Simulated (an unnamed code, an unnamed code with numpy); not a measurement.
# AgI (Iodargyrite): pressure against V/V0, fitted and tested on a withheld row

The database entry behind the starting cell is an old determination (1935), so it need not match the best structure at ambient conditions.

System: AgI (Iodargyrite), 2 Ag and 2 I in the cell, space group P6_3mc. Cell as run: a = 4.590, b = 4.590, c = 7.520 Å, angles 90.0, 90.0, 120.0°, 4 atoms. From the study “AgI (Iodargyrite): band edges against volume”.

Method: DFT PBE, scalar-relativistic, plane waves, PAW (unnamed code). Settings shared by all rows: cutoff 420 eV, 9×9×4 k-mesh, Gaussian occupations. A parabola through the 4 points from 0.0 to 4.3 GPa with the conduction minimum at Γ gives a gap of 1.37 eV and a slope of 0 meV/GPa at zero pressure. Semilocal functionals usually give gaps that are too small, and light masses that are too light along with them. Spin–orbit coupling is left out, which can shift and split bands of the heavier elements.

The table, with one value held back:

```
V/V0  pressure (GPa)
0.85            9.13
 0.9               ?
0.94            4.34
0.97            2.97
1.03            0.85
1.06            0.04
```

Choose a law, fit it, and give the withheld pressure (V/V0 = 0.9).

**Law.** The bulk modulus is B = −dP/d ln V, and it changes with volume, so the pressure is fitted as a parabola in u = ln(V/0.97). In symbols, P = c0 + c1 u + c2 u², with pressure in GPa.

**Fit.** Least squares on 5 rows gives c0 = 3.0094, c1 = -38.8595 and c2 = 57.2082.

| V/V0 | u | computed | fit | computed − fit |
| --- | --- | --- | --- | --- |
| 0.85 | -0.13206 | 9.13 | 9.139 | -0.0089 |
| 0.94 | -0.031416 | 4.34 | 4.287 | 0.053 |
| 0.97 | 0 | 2.97 | 3.009 | -0.039 |
| 1.03 | 0.060018 | 0.85 | 0.8832 | -0.033 |
| 1.06 | 0.088728 | 0.04 | 0.01185 | 0.028 |

At V = 0.97, where u = 0, the slope gives B = −dP/d ln V = 38.9 GPa.

**Prediction.** At V/V0 = 0.9, u = -0.074901, so the law predicts 6.241 GPa. The computed value is 6.54 GPa, 0.3 above the prediction (4.8 % of it). The row lies between fitted rows, so this is an interpolation.

So the prediction fails: the law follows the fitted rows but not this one.

Measured cost of this study's runs, whether or not they are used above (unnamed code, PBE, AgI, 4 atoms, cutoff 420 eV), all on 4 threads of Arm Neoverse V1, shared host:

| run | k-mesh | dense mesh | runs | wall time |
| --- | --- | --- | --- | --- |
| SCF | 6×6×4 | – | 1 | 3 s |
| relaxation of atoms | 9×9×4 | – | 1 | 25 s |
| cell relaxation | 9×9×4 | – | 6 | 20 to 61 s each |
| SCF, dense-mesh levels and bands, from a saved state | 9×9×4 | 12×12×6 | 6 | 18 to 23 s each |
| SCF and states at listed k-points, from a saved state | 9×9×4 | – | 6 | 18 to 21 s each |

[Launcher and loader lines and one remark on files are left out of these logs.]

[Logs are printed without paths, hosts, clocks, repeated set-up lines and the standing remarks that a program may print on its own settings, such as how far it seeks lower states.]

[Hosts, paths, dates, database ids (printed as entryN), source tags and the programs' standing remarks are cut or masked in the printed files.]
